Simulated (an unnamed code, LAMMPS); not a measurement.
# Molecular dynamics of a frame of liquid (K,Li)I from 1300 K, run at 400 K (72 atoms)

Aim: follow a frame of liquid (K,Li)I from 1300 K, run at 400 K (72 atoms) for a short time with forces from DFT, then look at structure and electrons in the last frame.

Main program and level: unnamed code; Kohn-Sham DFT, PBE, PAW (set soft_2, large core), plane waves.

## (1) Set-up

The cell holds 72 atoms: 21 K, 15 Li and 36 I. Its edges and angles: a = 15.561 Å, b = 15.561 Å, c = 15.561 Å, α = 90.0°, β = 90.0°, γ = 90.0°. 72 atoms (21 K, 15 Li, 36 I) placed at random at 2.42 g/cm³, melted at 1800 K for 10 ps at fixed volume with the Lennard-Jones and Coulomb ion parameters for SPC/E (Joung and Cheatham, J. Phys. Chem. B 112, 9020 (2008)), full charges. Snapshot at the end of a hold of 20 ps at 1300 K and fixed volume.

Before any run, some limits are plain. The network of bonds at the start is that of the classical potential that made the cell, and needn't be the one that DFT or experiment would give. The cell was made at 1300 K but the dynamics is set to 400 K: the trajectory isn't one at 1300 K. The ion parameters were fitted for water, not for melts, so the starting structure of this cell may lie well off the real melt's. Sampling is at Γ alone, for a cell whose shortest periodic width is 16 Å. Spin–orbit coupling is left out, which matters for the levels of the heavy elements.

## (2) How the cell was made

A classical potential supplies the starting structure, since it reaches far longer times than DFT.

This step: classical MD, Lennard-Jones and Coulomb ion parameters for SPC/E (Joung and Cheatham, J. Phys. Chem. B 112, 9020 (2008)), full charges (LAMMPS 22 Jul 2025 - Update 4).

in.lmp

```
# melt-quench of K21Li15I36
units metal
atom_style charge
boundary p p p
region box block 0 15.5611 0 15.5611 0 15.5611
create_box 3 box
mass 1 39.0983   # K
mass 2 6.9400   # Li
mass 3 126.9045   # I
create_atoms 1 random 21 488088 NULL overlap 2.2 maxtry 2000
create_atoms 2 random 15 488095 NULL overlap 2.2 maxtry 2000
create_atoms 3 random 36 488102 NULL overlap 2.2 maxtry 2000
pair_style lj/cut/coul/long 9.0
pair_modify mix arithmetic tail yes
pair_coeff 1 1 0.018634 2.8384   # K
pair_coeff 2 2 0.014602 1.4094   # Li
pair_coeff 3 3 0.001855 5.2011   # I
set type 1 charge 1
set type 2 charge 1
set type 3 charge -1
kspace_style pppm 1.0e-4
neigh_modify delay 0 every 1 check yes
thermo_style custom step time temp pe press density
thermo_modify norm yes
timestep 0.002
thermo 100
min_style cg
minimize 1e-4 1e-4 200 2000
reset_timestep 0
velocity all create 1800 488089 mom yes dist gaussian
fix lim all nve/limit 0.05
fix lan all langevin 1800 1800 0.2 488090 zero yes
thermo 500
run 1000 post no
# [... 10 lines left out ...]
compute msd all msd com yes
thermo 2500
fix md all nvt temp 1300 1300 0.2
run 10000 post no
print "== T1300: mean square displacement over the hold $(c_msd[4]:%.2f) A^2"
unfix md
uncompute msd
write_dump all custom T1300.dump id type xs ys zs modify sort id
```

On the command line:

```
$ lmp -in in.lmp -log none -nocite
```

Numbers of over 12 decimals in the logs are rounded to 6 here.

The log of the run:

```text
LAMMPS (22 Jul 2025 - Update 4)
Created orthogonal box = (0 0 0) to (15.5611 15.5611 15.5611)
Created 21 atoms
Created 15 atoms
Created 36 atoms
PPPM initialization ...
  G vector (1/distance) = 0.30349425
  grid = 10 10 10
  estimated relative force accuracy = 7.4776213e-05
   Step          Time           Temp          PotEng         Press         Density
         0   0              0              12.82576       1727965.8      2.4210023
       100   0.2            0             -3.4857823     -4923.844       2.4210023
       122   0.244          0             -3.4987161     -3998.7207      2.4210023
122 steps with 72 atoms
Minimization stats:
  Stopping criterion = energy tolerance
  Energy initial, next-to-last, final =
      12.8257598838583  -3.49838131913277  -3.49871609696646
  Force two-norm initial, final = 2252.2503 0.41079628
  Iterations, force evaluations = 122 150
[... 8 lines left out ...]
      2499   4.998          1683.6067     -3.2364869      9547.9308      2.4210023
      3332   6.664          1677.0605     -3.2261112      10007.803      2.4210023
      4165   8.33           1767.1217     -3.2312317      11260.309      2.4210023
      4998   9.996          1921.8288     -3.2307478      5758.0434      2.4210023
[... 2 lines left out ...]
5000 steps with 72 atoms
   Step          Time           Temp          PotEng         Press         Density
[... 5 lines left out ...]
2500 steps with 72 atoms
   Step          Time           Temp          PotEng         Press         Density
[... 2 lines left out ...]
     12500   25             1283.8399     -3.3163614      1051.6211      2.4210023
     15000   30             1089.1614     -3.3129328      5304.3503      2.4210023
     17500   35             1436.2949     -3.339525       3424.0887      2.4210023
     18500   37             1218.4158     -3.2872223      1171.8425      2.4210023
10000 steps with 72 atoms
== T1300: mean square displacement over the hold 68.99 A^2
```

## (3) Dynamics started at 400 K

A Nosé–Hoover thermostat steers the temperature while disturbing the dynamics little. The time step is 1.0 fs.

input.yaml

```yaml
crystal:
  lattice:
    - [15.5611, 0.0, 0.0]
    - [0.0, 15.5611, 0.0]
    - [0.0, 0.0, 15.5611]
  atoms:
    - { symbol: K, position: [0.83828, 0.8982, 0.62554] }
    - { symbol: K, position: [0.90696, 0.33317, 0.11498] }
    - { symbol: K, position: [0.99166, 0.98224, 0.87967] }
    - { symbol: K, position: [0.17638, 0.80897, 0.86898] }
    - { symbol: K, position: [0.3939, 0.56713, 0.00305] }
    - { symbol: K, position: [0.28734, 0.343, 0.68818] }
    - { symbol: K, position: [0.65106, 0.75965, 0.7991] }
    - { symbol: K, position: [0.97785, 0.47948, 0.81042] }
    - { symbol: K, position: [0.38996, 0.01646, 0.81606] }
    - { symbol: K, position: [0.17605, 0.17629, 0.2873] }
    - { symbol: K, position: [0.21998, 0.3392, 0.94873] }
    - { symbol: K, position: [0.84419, 0.72968, 0.05192] }
    - { symbol: K, position: [0.93425, 0.312, 0.49112] }
    - { symbol: K, position: [0.54403, 0.38715, 0.05648] }
    - { symbol: K, position: [0.36022, 0.73542, 0.50702] }
    - { symbol: K, position: [0.66408, 0.23908, 0.8292] }
    - { symbol: K, position: [0.13267, 0.92716, 0.44347] }
    - { symbol: K, position: [0.63339, 0.61617, 0.45132] }
    - { symbol: K, position: [0.33597, 0.49673, 0.36867] }
    - { symbol: K, position: [0.41834, 0.10197, 0.20195] }
    - { symbol: K, position: [0.79216, 0.04999, 0.25304] }
    - { symbol: Li, position: [0.58669, 0.89253, 0.49707] }
    - { symbol: Li, position: [0.42218, 0.10088, 0.51831] }
    - { symbol: Li, position: [0.33768, 0.80873, 0.21858] }
    - { symbol: Li, position: [0.68721, 0.40962, 0.34577] }
    - { symbol: Li, position: [0.12879, 0.11776, 0.63674] }
    - { symbol: Li, position: [0.10447, 0.57162, 0.13287] }
    - { symbol: Li, position: [0.51154, 0.86706, 0.00527] }
    - { symbol: Li, position: [0.16933, 0.95695, 0.11211] }
    - { symbol: Li, position: [0.7828, 0.5094, 0.64232] }
    - { symbol: Li, position: [0.9668, 0.63867, 0.37981] }
    - { symbol: Li, position: [0.38304, 0.5653, 0.73831] }
    - { symbol: Li, position: [0.66134, 0.05296, 0.96036] }
    - { symbol: Li, position: [0.60336, 0.73217, 0.2067] }
    - { symbol: Li, position: [0.59417, 0.25224, 0.4855] }
    - { symbol: Li, position: [0.05366, 0.70441, 0.57166] }
    - { symbol: I, position: [0.80846, 0.75262, 0.39443] }
    - { symbol: I, position: [0.64331, 0.51116, 0.19762] }
    - { symbol: I, position: [0.33044, 0.40388, 0.10074] }
    - { symbol: I, position: [0.08518, 0.86627, 0.6581] }
    - { symbol: I, position: [0.24071, 0.60635, 0.80329] }
    - { symbol: I, position: [0.53271, 0.16198, 0.00253] }
    - { symbol: I, position: [0.49817, 0.34543, 0.37481] }
    - { symbol: I, position: [0.80474, 0.10306, 0.0428] }
    - { symbol: I, position: [0.87776, 0.73413, 0.80124] }
    - { symbol: I, position: [0.51008, 0.16548, 0.65461] }
    - { symbol: I, position: [0.71418, 0.37611, 0.5341] }
    - { symbol: I, position: [0.23784, 0.15712, 0.78362] }
    - { symbol: I, position: [0.39919, 0.53512, 0.57334] }
    - { symbol: I, position: [0.97062, 0.66503, 0.21212] }
    - { symbol: I, position: [0.76095, 0.42531, 0.78318] }
    - { symbol: I, position: [0.24446, 0.1464, 0.4927] }
    - { symbol: I, position: [0.96725, 0.07557, 0.57073] }
    - { symbol: I, position: [0.18282, 0.12423, 0.05471] }
    - { symbol: I, position: [0.80939, 0.24977, 0.29106] }
    - { symbol: I, position: [0.24268, 0.68133, 0.14552] }
    - { symbol: I, position: [0.04844, 0.45323, 0.01675] }
    - { symbol: I, position: [0.32873, 0.93761, 0.58144] }
    - { symbol: I, position: [0.25525, 0.97066, 0.26258] }
    - { symbol: I, position: [0.55953, 0.06388, 0.38178] }
    - { symbol: I, position: [0.34405, 0.9001, 0.01511] }
    - { symbol: I, position: [0.16644, 0.70477, 0.44256] }
    - { symbol: I, position: [0.04481, 0.32559, 0.65268] }
    - { symbol: I, position: [0.61953, 0.91152, 0.13671] }
    - { symbol: I, position: [0.57938, 0.67575, 0.01978] }
    - { symbol: I, position: [0.45615, 0.45307, 0.86558] }
    - { symbol: I, position: [0.03386, 0.87489, 0.03126] }
    - { symbol: I, position: [0.51227, 0.79496, 0.34129] }
    - { symbol: I, position: [0.0571, 0.36782, 0.33522] }
    - { symbol: I, position: [0.6427, 0.97667, 0.81428] }
    - { symbol: I, position: [0.92223, 0.57999, 0.55332] }
    - { symbol: I, position: [0.53728, 0.76268, 0.61649] }
kpoints:
  mp_grid: { grid: [1, 1, 1] }
hamiltonian:
  xc: pbe
  pseudopotentials: { kind: paw, core: large }
scf:
  occupations: { method: fixed }
output:
  forces: true
  stress: true
md:
  timestep: 1.0
  n_steps: 79
  ensemble: nvt_nose_hoover
  temperature: 400
  initial_velocities: maxwell_boltzmann
  seed: 8384
```

On the command line:

```
$ dft run input.yaml --threads 4 --pin off --max-ram 8192MiB --backend cpu --events-out ev --progress --plain --runs-dir out
```

The log of the run:

```text
Warning: md: disabling space-group detection — thermal motion breaks the input geometry's symmetry, so no spatial operation reduces the k-mesh or symmetrises the density; time reversal is kept, so that k and −k are solved as one point where they differ and the mesh holds both, and exact exchange and, on two spinor components, a DFT+U term hold to it where the run has them: [...]
Warning: output.stress: scf.convergence.dr2_threshold = 7.2e-8 eV (the default of an md: trajectory) is looser than the 7.2e-9 eV advised for a printed stress (1e-10 eV for each atom of the cell: 72). What an SCF threshold leaves in a stress goes as its square root, and in the free energy as the threshold itself, and one threshold admits the most on a small cell: [...]
Engine: dft, x86_64-unknown-linux-gnu
Pseudopotentials: kind: paw
Pseudopotential: K, paw, valence charge 9, recommended cutoff 420 eV (normal), K.paw
Pseudopotential: Li, paw, valence charge 3, recommended cutoff 420 eV (normal), Li.paw
Pseudopotential: I, paw, valence charge 7, recommended cutoff 420 eV (normal), I.paw#standard-large-core
[... 5 lines on functional and potentials left out ...]
Crystal: 72 atoms, lattice volume = 3768.087 Å³
Basis set: ecut = 420 eV, 73525 PW (Γ), exchange–correlation on 216×216×216 points (8 copies of the dense FFT grid, shifted against one another)
Bands: 315, of which v1, the nominal top of the filled ones, is band 243 counted from 1 (242 counted from 0)
Symmetry: 1 space group operations
k-points: 1
[... 7 lines on functional and potentials left out ...]
Initial density: superposition of atomic densities (chi_scale 0.1, normalization cell, long waves kept (reshape's long-wave potential 0.39 eV rms))
Initial wavefunctions: pseudopotential atomic-orbital guess
Functional: x = pbe(κ = 0.804, μ = 0.219515), c = pbe(β = 0.066725)
SCF iter   1: F=—  HF=-221503.606427 eV  |F-HF|=—  |Δ(HF+E_count)|=         —  Δρ=2.34e-2  dr2=4.26e1  ethr=3.10e-3  ⟨swp⟩=7.0  Hψ=1022  notcnv=0  defer=69
preconditioner: auto → Resta (q_TF=auto, 1.939 Å⁻¹)  ε∞=3.5  [insulator: Δε(μ)=1.494 eV  Ē_g=5.633 eV  n_scr=460 (ndim 8)  ℏωp=8.9 eV  f_vac=0.060  ε∞_Penn≈3.5]
SCF iter   2: F=—  HF=-221489.399810 eV  |F-HF|=—  |Δ(HF+E_count)|=    1.42e1  Δρ=9.25e-3  dr2=9.46e0  ethr=3.10e-3  ⟨swp⟩=4.0  Hψ=566  notcnv=0  defer=67
SCF iter   3: F=—  HF=-221486.177490 eV  |F-HF|=—  |Δ(HF+E_count)|=    3.22e0  Δρ=2.99e-3  dr2=8.73e-1  ethr=1.95e-3  ⟨swp⟩=5.0  Hψ=818  notcnv=0  defer=68
SCF iter   4: F=—  HF=-221486.268678 eV  |F-HF|=—  |Δ(HF+E_count)|=   9.12e-2  Δρ=6.36e-4  dr2=4.44e-2  ethr=1.80e-4  ⟨swp⟩=5.0  Hψ=375  notcnv=0  defer=70
SCF iter   5: F=—  HF=-221486.315875 eV  |F-HF|=—  |Δ(HF+E_count)|=   4.72e-2  Δρ=2.24e-4  dr2=4.22e-3  ethr=9.13e-6  ⟨swp⟩=5.0  Hψ=520  notcnv=0  defer=70
SCF iter   6: F=—  HF=-221486.322975 eV  |F-HF|=—  |Δ(HF+E_count)|=   7.10e-3  Δρ=7.24e-5  dr2=4.14e-4  ethr=8.68e-7  ⟨swp⟩=4.0  Hψ=461  notcnv=0  defer=70
SCF iter   7: F=—  HF=-221486.323630 eV  |F-HF|=—  |Δ(HF+E_count)|=   6.55e-4  Δρ=3.14e-5  dr2=4.93e-5  ethr=8.52e-8  ⟨swp⟩=2.0  Hψ=457  notcnv=0  defer=70
SCF iter   8: F=—  HF=-221486.326392 eV  |F-HF|=—  |Δ(HF+E_count)|=   2.76e-3  Δρ=8.21e-6  dr2=5.03e-6  ethr=1.02e-8  ⟨swp⟩=2.0  Hψ=557  notcnv=0  defer=70
SCF iter   9: F=—  HF=-221486.326397 eV  |F-HF|=—  |Δ(HF+E_count)|=   4.94e-6  Δρ=1.72e-6  dr2=3.45e-7  ethr=1.03e-9  ⟨swp⟩=2.0  Hψ=455  notcnv=0  defer=70
SCF iter  10: F=-221486.326398 eV  HF=-221486.326398 eV  |F-HF|=1.44e-8  |Δ(HF+E_count)|=   3.10e-7  Δρ=6.18e-7  dr2=3.22e-8  ethr=1.48e-11  ⟨swp⟩=5.0  Hψ=1019  notcnv=0
SCF 1 converged in 10 iterations: F = -221486.326398 eV  dr2 = 3.22e-8
[... from here on, the SCF cycles and remarks between the steps are left out, and one step in 2 is shown ...]
[...]
md step    11: t =    11.00 fs  T =   422.2 K  F+E_penalty+E_count = -221486.53103675 eV  E_kin = 3.875051 eV  conserved = -221482.65547447 eV  P_inst = -0.1121 GPa  (2 SCF iters)
md step    13: t =    13.00 fs  T =   429.7 K  F+E_penalty+E_count = -221486.59965346 eV  E_kin = 3.943199 eV  conserved = -221482.65549357 eV  P_inst = -0.1086 GPa  (2 SCF iters)
md step    15: t =    15.00 fs  T =   437.8 K  F+E_penalty+E_count = -221486.67524737 eV  E_kin = 4.018078 eV  conserved = -221482.65551165 eV  P_inst = -0.1047 GPa  (2 SCF iters)
md step    17: t =    17.00 fs  T =   446.6 K  F+E_penalty+E_count = -221486.75653848 eV  E_kin = 4.098328 eV  conserved = -221482.65553322 eV  P_inst = -0.1006 GPa  (3 SCF iters)
md step    19: t =    19.00 fs  T =   455.7 K  F+E_penalty+E_count = -221486.84222450 eV  E_kin = 4.182563 eV  conserved = -221482.65555240 eV  P_inst = -0.0962 GPa  (2 SCF iters)
md step    21: t =    21.00 fs  T =   465.2 K  F+E_penalty+E_count = -221486.93104634 eV  E_kin = 4.269428 eV  conserved = -221482.65557116 eV  P_inst = -0.0915 GPa  (3 SCF iters)
md step    23: t =    23.00 fs  T =   474.8 K  F+E_penalty+E_count = -221487.02186646 eV  E_kin = 4.357683 eV  conserved = -221482.65558433 eV  P_inst = -0.0868 GPa  (3 SCF iters)
md step    25: t =    25.00 fs  T =   484.5 K  F+E_penalty+E_count = -221487.11375209 eV  E_kin = 4.446283 eV  conserved = -221482.65559426 eV  P_inst = -0.0820 GPa  (3 SCF iters)
[...]
md step    71: t =    71.00 fs  T =   590.9 K  F+E_penalty+E_count = -221488.64503270 eV  E_kin = 5.422878 eV  conserved = -221482.65585253 eV  P_inst = -0.1234 GPa  (3 SCF iters)
md step    73: t =    73.00 fs  T =   580.8 K  F+E_penalty+E_count = -221488.59997786 eV  E_kin = 5.330545 eV  conserved = -221482.65583477 eV  P_inst = -0.1227 GPa  (3 SCF iters)
md step    75: t =    75.00 fs  T =   569.3 K  F+E_penalty+E_count = -221488.54142260 eV  E_kin = 5.224675 eV  conserved = -221482.65580507 eV  P_inst = -0.1206 GPa  (3 SCF iters)
md step    77: t =    77.00 fs  T =   556.6 K  F+E_penalty+E_count = -221488.47158716 eV  E_kin = 5.107966 eV  conserved = -221482.65575982 eV  P_inst = -0.1174 GPa  (2 SCF iters)
md step    79: t =    79.00 fs  T =   543.1 K  F+E_penalty+E_count = -221488.39369839 eV  E_kin = 4.984090 eV  conserved = -221482.65570135 eV  P_inst = -0.1134 GPa  (6 SCF iters)
SCF converged after 6 iterations
Free energy (F): -221488.393698 eV
Harris-Foulkes:  -221488.393698 eV  (|F-HF|=4.57e-9)
Internal energy: -221488.393698 eV  (E = F + TS)
E sigma→0 (E₀):  -221488.393698 eV
Fermi energy:    0.105883 eV
--- Per-component energies (eV) ---
  E_band       = -5250.305347
  E_kinetic    = 8900.163298
  E_local      = -27485.535092  (includes V_loc(G=0)·N_el)
  E_nonlocal   = 2776.212087
  E_hartree    = 9367.741250
  E_xc         = -18481.725406
  E_vxc        = -7518.365305  (∫ρ·V_xc dr)
  E_paw        = -179086.588329  (= ΣΔE_a)
  E_vpaw       = -658.264413  (= ΣTr[D̂ρ^β])
  E_aug_tail   = 0.001652  (compensation charges beyond the density's cutoff)
  E_ewald      = -17478.663159
  E_smearing   = -0.000000  (= −TS)
  E_closure    = -0.000000  (closes the sum)
  Σ components = -221488.393698   (vs F -221488.393698, Δ=0.00e0)
--- Forces (eV/Å), atoms counted from 1 ---
  atom   1  K      0.02634366    -0.24927944     0.03781911
  atom   2  K     -0.04573995    -0.09157130     0.22758640
  atom   3  K     -0.01200673    -0.06990185     0.15675304
  atom   4  K     -0.09968978     0.11339099    -0.19574267
  atom   5  K      0.01573602    -0.50467909    -0.35991829
  atom   6  K      0.18876444     0.05831430    -0.31024246
  atom   7  K      0.09323370    -0.07305807    -0.32892724
  atom   8  K     -0.31604846     0.62082119     0.22933604
  atom   9  K      0.24822997     0.05666057    -0.13844578
  atom  10  K      0.22486589    -0.30653743    -0.16863273
  atom  11  K      0.01828946     0.20270517     0.55481243
  atom  12  K      0.32151581    -0.06134166    -0.04638607
  atom  13  K     -0.22233708     0.06792034    -0.04779919
  atom  14  K      0.07442886     0.17176485     0.02831069
[...]
atom  71  I      0.15560160     0.17719229    -0.01412991
  atom  72  I      0.32613419    -0.00084787    -0.01524843
  max |Σ_I F_I| component: 6.05e-5 eV/Å
--- Stress (GPa, compression-positive) ---
       -0.269724      -0.225630      -0.135914
       -0.225630      -0.099646       0.050816
       -0.135914       0.050816      -0.400501
  P = ⅓ Tr σ = -0.2566 GPa (-2.566 kbar)
--- MD trajectory: 79 steps, t = 0.0 → 79.0 fs ---
  final state: T = 543.1 K   F+E_penalty+E_count = -221488.39369839 eV   E_kin = 4.984090 eV
  conserved energy: peak-to-peak 4.389e-4 eV (6.096e-6 eV/atom) over 79.0 fs
```

Run time: 22 min. Hardware: 4 threads of Intel Xeon Platinum 8559C (Emerald Rapids), shared host; peak memory 3.7 GiB; 53 min of CPU time.

In the SCF lines HF is the Harris–Foulkes energy and dr2 the Hartree energy of the density residual, in eV; the loop may stop once dr2 is under the threshold and the program's other checks hold. Hψ counts applications of the Hamiltonian.

The program notes that potentials were chosen by core size, the SCF threshold is loose for the stress and it switched symmetry off.

The trajectory, sampled:

| time (fs) | T (K) | potential (meV/atom) | conserved (meV/atom) |
| --- | --- | --- | --- |
| 0.0 | 400 | 0.0 | 0.00 |
| 5.0 | 406 | -0.7 | 0.00 |
| 11.0 | 422 | -2.8 | 0.00 |
| 16.0 | 442 | -5.4 | 0.00 |
| 21.0 | 465 | -8.4 | 0.00 |
| 26.0 | 489 | -11.6 | 0.00 |
| 32.0 | 518 | -15.4 | 0.00 |
| 37.0 | 541 | -18.7 | 0.00 |
| 42.0 | 564 | -22.1 | 0.00 |
| 47.0 | 585 | -25.5 | 0.00 |
| 53.0 | 606 | -29.1 | 0.00 |
| 58.0 | 615 | -31.4 | -0.01 |
| 63.0 | 614 | -32.6 | -0.01 |
| 68.0 | 603 | -32.8 | -0.01 |
| 74.0 | 575 | -31.2 | -0.01 |
| 79.0 | 543 | -28.7 | 0.00 |

Mean square displacement from the first frame to the last: K 0.19 Å², Li 0.74 Å², I 0.056 Å².

Mean square displacement against time lag:

```
time lag (fs)   I (Å²)   K (Å²)  Li (Å²)
          1.0   1.1e-5   3.4e-5   2.0e-4
          2.0   4.5e-5   1.3e-4   8.0e-4
          4.0   1.8e-4   5.4e-4  0.00320
          5.0   2.8e-4   8.4e-4  0.00500
          9.0   9.2e-4  0.00274   0.0162
         10.0  0.00114  0.00339   0.0200
         12.0  0.00163  0.00489   0.0288
         14.0  0.00222  0.00666   0.0391
         15.0  0.00255  0.00765   0.0448
         17.0  0.00327  0.00984   0.0573
         18.0  0.00366   0.0110   0.0641
         22.0  0.00545   0.0165   0.0944
         23.0  0.00595   0.0180    0.103
         25.0  0.00701   0.0213    0.120
         27.0  0.00816   0.0248    0.139
         28.0  0.00876   0.0267    0.149
         30.0   0.0100   0.0306    0.168
         31.0   0.0107   0.0327    0.179
         35.0   0.0135   0.0415    0.222
         36.0   0.0143   0.0439    0.233
         38.0   0.0159   0.0487    0.256
         40.0   0.0175   0.0539    0.279
```

Over the second half of 79 fs the temperature averages 591 K with swings of 21 K r.m.s. The conserved energy stays within 0.0061 meV/atom, peak to peak. From first frame to last Li has the largest mean square displacement, 0.74 Å² at the end; the farthest move is 1.85 Å. The mean temperature of 591 K lies well off the 400 K of the input, so the thermostat hasn't yet brought the run to equilibrium. The run spans 0.08 ps, too short for its means to be equilibrium values.

(Part 1 of 2 ends here.)

[Logs are printed without paths, hosts, clocks, repeated set-up lines and the standing remarks that a program may print on its own settings, such as how far it seeks lower states.]

[Hosts, paths, dates, database ids (printed as entryN), source tags and the programs' standing remarks are cut or masked in the printed files.]
